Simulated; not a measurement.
## Angle-resolved view of monolayer HfSeS

Wanted: the bands by layer, the work function or ionisation potential, and valence spectra of monolayer HfSeS. Spin–orbit coupling is left out of the bands unless a step names it.

Calculated with an electronic-structure code; DFT, LDA, plane-wave PAW, default files, scalar-relativistic, in the first sound run; inputs show where later runs differ.

## Step 1: Set-up

Symmetry: P3m1, No. 156, trigonal system. Conventional cell: a = 3.702 Å, b = 3.702 Å, c = 6.283 Å, α = 90.00°, β = 90.00°, γ = 120.00°. Nearest to Hf lie 3 S at 2.54 Å and 3 Se at 2.67 Å. Nearest to Se lie 3 Hf at 2.67 Å. Nearest to S lie 3 Hf at 2.54 Å. Farther neighbours and most contacts between anions are not listed.

Structure file:

```cif
data_structure
_symmetry_space_group_name_H-M 'P3m1'
_symmetry_Int_Tables_number 156
_cell_length_a 3.7020
_cell_length_b 3.7020
_cell_length_c 6.2832
_cell_angle_alpha 90.000
_cell_angle_beta 90.000
_cell_angle_gamma 120.000
_cell_volume 74.57
loop_
_atom_site_label
_atom_site_type_symbol
_atom_site_symmetry_multiplicity
_atom_site_Wyckoff_symbol
_atom_site_fract_x
_atom_site_fract_y
_atom_site_fract_z
_atom_site_occupancy
Hf1 Hf 1 a 0.00000 0.00000 0.98812 1
Se1 Se 1 b 0.33333 0.66667 0.24248 1
S1 S 1 c 0.66667 0.33333 0.76939 1
```

## Step 2: The crystal that the slab is cut from

The crystal itself, as given and without relaxation, is the reference for what the surface changes.

Contents of input.yaml:

```yaml
crystal:
  lattice:
    - [3.7020407655, 0.0, 0.0]
    - [-1.8510203828, 3.2060613488, 0.0]
    - [0.0, 0.0, 6.2831612907]
  atoms:
    - { symbol: Hf, position: [0.0, 0.0, 0.98812109] }
    - { symbol: Se, position: [0.3333333333, 0.6666666667, 0.24248426] }
    - { symbol: S, position: [0.6666666667, 0.3333333333, 0.76939465] }
kpoints:
  mp_grid: { grid: [12, 12, 6] }
scf:
  occupations: { method: fermi_dirac, width: 0.02 }
  n_extra_bands: 12
hamiltonian:
  xc: lda
  pseudopotentials: { kind: paw }
output:
  forces: true
  stress: true
  efg: { contact_densities: true }
  dos:
    projected: true
    de: 0.05
    e_range: [-30, 12]
    nscf_kmesh: { grid: [12, 12, 6] }
```

Run with:

```sh
$ dft run input.yaml --threads 2 --pin off --max-ram 4096MiB --backend cpu --events-out ev --progress --plain --runs-dir out
```

Numbers of over 12 decimals in the logs are rounded to 6 here.

The program printed:

```text
scf.n_extra_bands = 12 over 24 filled bands (N_el = 48.0): the run solves 36 bands
Hf: output.efg is read without spin–orbit coupling, which moves field gradients at and beside such atoms by some per cent and up to a factor of two; PAW files take it under magnetization.noncollinear and magnetization.spin_orbit
Engine: dft, x86_64-unknown-linux-gnu
Pseudopotentials: kind: paw
Pseudopotential: Hf, paw, valence charge 26, recommended cutoff 420 eV (normal), Hf.paw
Pseudopotential: Se, paw, valence charge 16, recommended cutoff 420 eV (normal), Se.paw
Pseudopotential: S, paw, valence charge 6, recommended cutoff 420 eV (normal), S.paw
Functional definition: SPW92
  exchange = slater_x
  correlation = pw_c
Crystal: 3 atoms, lattice volume = 74.575 Å³
Basis set: ecut = 420 eV, 1461 PW (Γ)
Bands: 36, of which v1, the nominal top of the filled ones, is band 24 counted from 1 (23 counted from 0)
Symmetry: 6 space group operations
Space group: P3m1 (ITA 156), of the structure as read, at distance tolerance 4.2e-5 Å
k-points: 100 of 864 (time reversal used)
Non-local potential: Hf, projectors of the file, l = 0: 3, l = 1: 2, l = 2: 2, l = 3: 3
Non-local potential: Se, projectors of the file, l = 0: 2, l = 1: 2, l = 2: 3, l = 3: 1
Non-local potential: S, projectors of the file, l = 0: 2, l = 1: 2, l = 2: 2
PAW form: soft (Blöchl's): semilocal exchange-correlation on the pseudo side does not see the compensation charge
PAW frozen core: Hf, regenerated for the run's functional, and the local potential with it (the file was generated under x = pbe(κ = 0.804, μ = 0.219515), c = pbe(β = 0.066725))
PAW frozen core: Se, regenerated for the run's functional, and the local potential with it (the file was generated under x = pbe(κ = 0.804, μ = 0.219515), c = pbe(β = 0.066725))
PAW frozen core: S, regenerated for the run's functional, and the local potential with it (the file was generated under x = pbe(κ = 0.804, μ = 0.219515), c = pbe(β = 0.066725))
PAW one-centre angular grid: Hf, 590 points (default); XC on 64 Gauss nodes
PAW one-centre angular grid: Se, 590 points (default); XC on 64 Gauss nodes
PAW one-centre angular grid: S, 110 points (default); XC on 64 Gauss nodes
Initial density: superposition of atomic densities (neutral atoms: chi_scale 0, normalization atom), corrected by the library's trained network
Initial wavefunctions: pseudopotential atomic-orbital guess
Functional: x = slater, c = lda
SCF iter   1: F=—  HF=-21733.943172 eV  |F-HF|=—  |Δ(HF+E_count)|=         —  Δρ=6.19e-3  dr2=4.52e-2  ethr=1.77e-3  ⟨swp⟩=5.9  Hψ=15179  notcnv=0  defer=4
preconditioner: auto → Resta (q_TF=auto, 2.535 Å⁻¹)  ε∞=3.4  [insulator: Δε(μ)=0.589 eV  Ē_g=15.320 eV  σ=0.020 eV  W_gap=1.00  n_scr=22 (ndim 8)  ℏωp=23.6 eV  f_vac=0.152  D(μ)=0.00/eV (n_scr^D=0)  ε∞_Penn≈3.4]
SCF iter   2: F=—  HF=-21733.933747 eV  |F-HF|=—  |Δ(HF+E_count)|=   9.42e-3  Δρ=2.74e-3  dr2=3.24e-3  ethr=9.42e-5  ⟨swp⟩=2.5  Hψ=5741  notcnv=0  defer=540
SCF iter   3: F=—  HF=-21733.932995 eV  |F-HF|=—  |Δ(HF+E_count)|=   7.51e-4  Δρ=1.44e-3  dr2=1.07e-3  ethr=6.74e-6  ⟨swp⟩=2.1  Hψ=4105  notcnv=0  defer=540
SCF iter   4: F=—  HF=-21733.932800 eV  |F-HF|=—  |Δ(HF+E_count)|=   1.95e-4  Δρ=4.73e-4  dr2=1.43e-4  ethr=2.22e-6  ⟨swp⟩=2.5  Hψ=5286  notcnv=0  defer=540
SCF iter   5: F=—  HF=-21733.932773 eV  |F-HF|=—  |Δ(HF+E_count)|=   2.75e-5  Δρ=1.07e-4  dr2=1.10e-5  ethr=2.99e-7  ⟨swp⟩=2.1  Hψ=4419  notcnv=0  defer=540
SCF iter   6: F=—  HF=-21733.932776 eV  |F-HF|=—  |Δ(HF+E_count)|=   3.09e-6  Δρ=2.77e-5  dr2=9.96e-7  ethr=2.29e-8  ⟨swp⟩=2.0  Hψ=4196  notcnv=0  defer=540
SCF iter   7: F=—  HF=-21733.932776 eV  |F-HF|=—  |Δ(HF+E_count)|=   2.20e-7  Δρ=1.19e-5  dr2=1.30e-7  ethr=2.07e-9  ⟨swp⟩=2.7  Hψ=5067  notcnv=0  defer=540
SCF iter   8: F=-21733.932776 eV  HF=-21733.932776 eV  |F-HF|=2.40e-8  |Δ(HF+E_count)|=   4.06e-8  Δρ=3.44e-6  dr2=1.01e-8  ethr=2.08e-10  ⟨swp⟩=8.7  Hψ=16737  notcnv=0
SCF 1 converged in 8 iterations: F = -21733.932776 eV  dr2 = 1.01e-8
  greatest PAW one-centre occupation: 1.000 electrons in one spin orbital (limit 2), on the Se atom at site 1 (counted from 0), in its partial waves of l = 2
NSCF: frozen V_eff on 100 k-points
SCF converged after 8 iterations
Free energy (F): -21733.932776 eV
Harris-Foulkes:  -21733.932776 eV  (|F-HF|=2.40e-8)
Internal energy: -21733.932776 eV  (E = F + TS)
E sigma→0 (E₀):  -21733.932776 eV
Fermi energy:    9.287438 eV
--- Per-component energies (eV) ---
  E_band       = -602.314368
  E_kinetic    = 647.148055
  E_local      = -10913.760710  (includes V_loc(G=0)·N_el)
  E_nonlocal   = -1792.726895
  E_hartree    = 5141.519423
  E_xc         = -496.742700
  E_vxc        = -451.971020  (∫ρ·V_xc dr)
  E_paw        = -9080.062877  (= ΣΔE_a)
  E_vpaw       = 1625.949179  (= ΣTr[D̂ρ^β])
  E_aug_tail   = -0.000577  (compensation charges beyond the density's cutoff)
  E_ewald      = -5244.134298
  E_core_change = 4.827802  (= ΣΔE_core)
  E_smearing   = -0.000000  (= −TS)
  E_closure    = 0.000000  (closes the sum)
  Σ components = -21733.932776   (vs F -21733.932776, Δ=0.00e0)
--- Forces (eV/Å), atoms counted from 1 ---
  atom   1  Hf     0.00000000     0.00000000    -0.08004502
  atom   2  Se    -0.00000000    -0.00000000    -0.14969127
  atom   3  S      0.00000000     0.00000000     0.22961548
  max |Σ_I F_I| component: 1.21e-4 eV/Å
--- Stress (GPa, compression-positive) ---
       -4.312477      -0.000000      -0.000000
        0.000000      -4.312477       0.000000
       -0.000000       0.000000      -2.611740
  P = ⅓ Tr σ = -3.7456 GPa (-37.456 kbar)
--- PAW observables at the nuclei: V_zz in 10²¹ V/m², potentials from the cell's mean, atoms counted from 1 ---
  atom   1  Hf V_zz =    -3.590622   η = 0.0000   by run symmetry: allowed
            electrostatic potential = -14172.867659 V   contact ρ = 7500183.714780 e/Å³
  atom   2  Se V_zz =    -2.167632   η = 0.0000   by run symmetry: allowed
            electrostatic potential = -4711.385554 V   contact ρ = 261625.559052 e/Å³
  atom   3  S  V_zz =    -0.291820   η = 0.0000   by run symmetry: allowed
            electrostatic potential = -1635.407508 V   contact ρ = 19604.202012 e/Å³
--- Band table (eV; the first three rows and the last of 100) ---
  k-point 0: bands = [... 20 lower, 6.0040, 8.6356, 8.9662, 8.9662, 10.4461, 10.4461, 11.0015, 13.3387, ... 8 higher]
  k-point 1: bands = [... 20 lower, 6.0093, 8.2234, 8.9442, 8.9442, 10.4404, 10.4404, 11.1077, 13.6954, ... 8 higher]
  k-point 2: bands = [... 20 lower, 6.0202, 7.4537, 8.9009, 8.9009, 10.4289, 10.4289, 11.2143, 14.2612, ... 8 higher]
  k-point 99: bands = [... 20 lower, 5.2151, 6.6146, 6.9167, 6.9787, 11.1512, 11.6668, 11.8436, 14.3801, ... 8 higher]
```

It took 9.8 s on 2 threads of AMD EPYC 9R45, shared host; peak memory 0.6 GiB; 18 s of CPU time.

Reading the cycles: dr2 is the Hartree energy of the density residual (eV), the measure of convergence; HF is the Harris–Foulkes estimate of the energy, which meets the free energy F at convergence.

This step gave:

| Item | Value |
| --- | --- |
| free energy | -21733.9328 eV |
| Fermi energy | 9.287 eV |
| gap by band count | 0.6469 eV |
| symmetry operations | 6 |
| pressure | -3.746 GPa |
| zero of energy | Fermi level |
| share of occupied states in no projected shell | 0.0044 of the occupied states in the window |
| DOS at the Fermi level | 0 states/eV/cell |

The DOS has structure finer than the step of the table below, so its rows give means over 1 eV, whole bins alone (the curve runs from -15.2 to 10.0 eV). Peaks (eV: height): total -12.7: 109; Hf 4f -12.7: 108; S 3p -4.8: 1.15, -4.0: 2.20, -3.2: 4.05, -1.6: 0.909; Se 4p -4.0: 1.66, -3.2: 1.25, -2.8: 1.99, -1.8: 1.91; Hf 5d -3.2: 2.69, 1.2: 2.50, 3.0: 7.15, 4.6: 2.00.

* holds the states left over by the projection beside any projected weight of its own. DOS against E, zero at the Fermi level; means over each step; 7 of 9 lines; values in states/eV/cell:

```csv
E (eV),total,Hf 4f,S 3p,Se 4p,Hf 5d,Se 4s,S 3s
-14,0.0748,7.5e-4,5.6e-4,5.4e-4,2.3e-4,0.0241,0.0232
-13,14.8,13.3,0.0168,0.0171,0.110,0.590,0.591
-12,3.11,0.706,0.00923,0.0123,0.282,1.05,0.978
-11,0,0,0,0,0,0,0
-10,0,0,0,0,0,0,0
-9,0,0,0,0,0,0,0
-8,0,0,0,0,0,0,0
-7,0,0,0,0,0,0,0
-6,0.00353,0,0.00126,8.2e-4,8.4e-4,1.7e-5,2.2e-5
-5,1.58,7.1e-4,0.638,0.350,0.320,0.0301,0.0265
-4,2.54,8.8e-4,1.09,0.740,0.520,0.0306,0.0376
-3,3.75,0.00188,1.57,1.02,1.01,0.0295,0.0292
-2,2.67,0.00276,0.717,1.47,0.351,0.0270,0.0285
-1,1.44,0.00214,0.458,0.792,0.144,0.00865,0.00508
0,0.0901,0,0.0163,0.0189,0.0486,7.4e-4,6.7e-4
1,1.76,3.5e-4,0.166,0.157,1.31,0.0121,0.0102
2,1.58,5.3e-4,0.158,0.205,1.14,0.00345,0.00314
3,2.59,4.1e-4,0.133,0.213,2.07,0.00499,0.00459
4,1.18,0,0.170,0.128,0.614,0.0259,0.0424
5,2.71,1.5e-4,0.354,0.355,1.16,0.0483,0.0753
6,2.03,0,0.160,0.181,0.321,0.0524,0.0636
7,1.91,0,0.121,0.132,0.126,0.0302,0.0351
8,2.04,0,0.0371,0.0389,0.0722,0.00534,0.00890
9,2.24,0,0.0326,0.0320,0.0617,0.00343,0.00569
```

This run's widths, added to any smearing of the DOS itself: Gaussian 0.15 eV, Lorentzian 0.05 eV plus 0.03 an eV of depth. Table of intensity by binding energy, zero at the Fermi level; values in % of the maximum within 13 eV:

```csv
binding energy (eV),40.8 eV,1253.6 eV,1486.7 eV,9251.7 eV
-1.0,0.305,0.0371,0.0386,0.0930
-0.5,0.417,0.0427,0.0447,0.119
0.0,0.656,0.0528,0.0561,0.176
0.5,4.01,0.181,0.205,1.02
1.0,15.8,0.578,0.670,3.80
1.5,33.4,1.18,1.38,8.21
2.0,33.2,1.13,1.33,8.15
2.5,33.8,0.947,1.11,6.83
3.0,78.1,1.64,1.93,11.4
3.5,38.0,0.866,1.01,5.88
4.0,51.6,1.33,1.55,9.39
4.5,29.6,0.788,0.916,6.24
5.0,22.5,0.615,0.711,4.78
5.5,6.46,0.251,0.278,1.41
6.0,1.39,0.154,0.160,0.408
6.5,0.821,0.162,0.165,0.319
7.0,0.625,0.184,0.186,0.311
7.5,0.547,0.216,0.218,0.336
8.0,0.532,0.262,0.264,0.387
8.5,0.565,0.326,0.329,0.468
9.0,0.649,0.420,0.423,0.593
9.5,0.806,0.562,0.566,0.792
10.0,1.09,0.793,0.798,1.13
10.5,1.64,1.21,1.21,1.75
11.0,2.90,2.06,2.08,3.14
11.5,6.98,4.36,4.40,7.64
12.0,33.0,14.9,15.2,35.6
12.5,71.9,70.8,70.9,79.8
13.0,39.1,40.6,40.7,46.6
13.5,9.62,8.14,8.20,12.4
14.0,3.50,3.14,3.16,4.25
14.5,1.82,1.66,1.66,2.13
15.0,1.13,1.02,1.02,1.30
```

Maxima picked by a test of local sharpness, so broad peaks and shoulders can be missing; peaks within 0.45 eV of a curve's cut are left out. Valence peaks, by row:

```csv
photon energy (eV),binding energy (eV),height (% of the maximum within 13 eV),main shell,its share (%)
40.8,12.65,86.26,Hf 4f,74.15
40.8,4.6,30.22,Hf 5d,68.5
40.8,3.95,53.69,Hf 5d,66.05
40.8,3.15,100,Hf 5d,77.73
40.8,1.75,36.79,Hf 5d,51.38
1254,12.7,100,Hf 4f,98.83
1487,12.7,100,Hf 4f,98.56
9252,12.65,100,Hf 4f,78.86
9252,4.65,6.489,Hf 5d,34.21
9252,3.95,9.681,Hf 5d,39.44
9252,3.15,13.3,Hf 5d,62.92
9252,1.75,9.208,Se 4p,64.38
```

Recipe: projected DOS times atomic cross section and asymmetry factor (linear light, 54.7° from the polarisation), occupied states only, Fermi edge at 300 K, a Lorentzian width of 0.05 eV growing by 0.03 eV per eV of binding energy, and a resolution of 0.15 eV. Curves are cut 10 eV under the photon energy, above any shell that the free atom's threshold puts out of reach, or at the lower edge of the window: 15.2 eV at 40.8 eV, 15.2 eV at 1253.6 eV, 15.2 eV at 1486.7 eV and 15.2 eV at 9251.7 eV. Matrix elements of the solid and inelastic losses aren't modelled, nor non-dipole terms, which matter above 3 keV.

How the area divides among the shells (%):

```csv
shell,40.8 eV,1253.6 eV,1486.7 eV,9251.7 eV
Hf 6s,0.1,0.1,0.1,2.3
Hf 5d,50.9,2.0,2.4,10.7
Hf 4f,18.8,92.0,90.5,45.2
Se 4s,2.3,1.4,1.7,21.2
Se 4p,11.0,2.3,2.7,10.6
S 3s,6.2,1.3,1.5,8.7
S 3p,10.6,1.0,1.0,1.1
```

Cross sections used, in Mb an electron:

```csv
shell,40.8 eV,1253.6 eV,1486.7 eV,9251.7 eV
Hf 6s,0.013,2.7e-4,2.0e-4,7.6e-6
Hf 5d,1.1,0.0014,1.0e-3,7.9e-6
Hf 4f,0.078,0.013,0.0073,6.5e-6
Se 4s,0.075,0.0015,0.0011,2.4e-5
Se 4p,0.14,0.0010,6.9e-4,4.9e-6
S 3s,0.21,0.0014,9.8e-4,1.0e-5
S 3p,0.14,4.3e-4,2.5e-4,5.0e-7
```

At this lattice the functional leaves a pressure of -3.7 GPa, which narrows the bands against the functional's own equilibrium.

[end of part 1 of 4]

[Logs are printed without paths, hosts, clocks, repeated set-up lines and the standing remarks that a program may print on its own settings, such as how far it seeks lower states.]

[Hosts, paths, dates, database ids (printed as entryN), source tags and the programs' standing remarks are cut or masked in the printed files.]

[Maps of the electrostatic potential energy from the program leave out the sawtooth potential of an applied field or a dipole correction, so their vacuum need not be flat; work functions include it.]
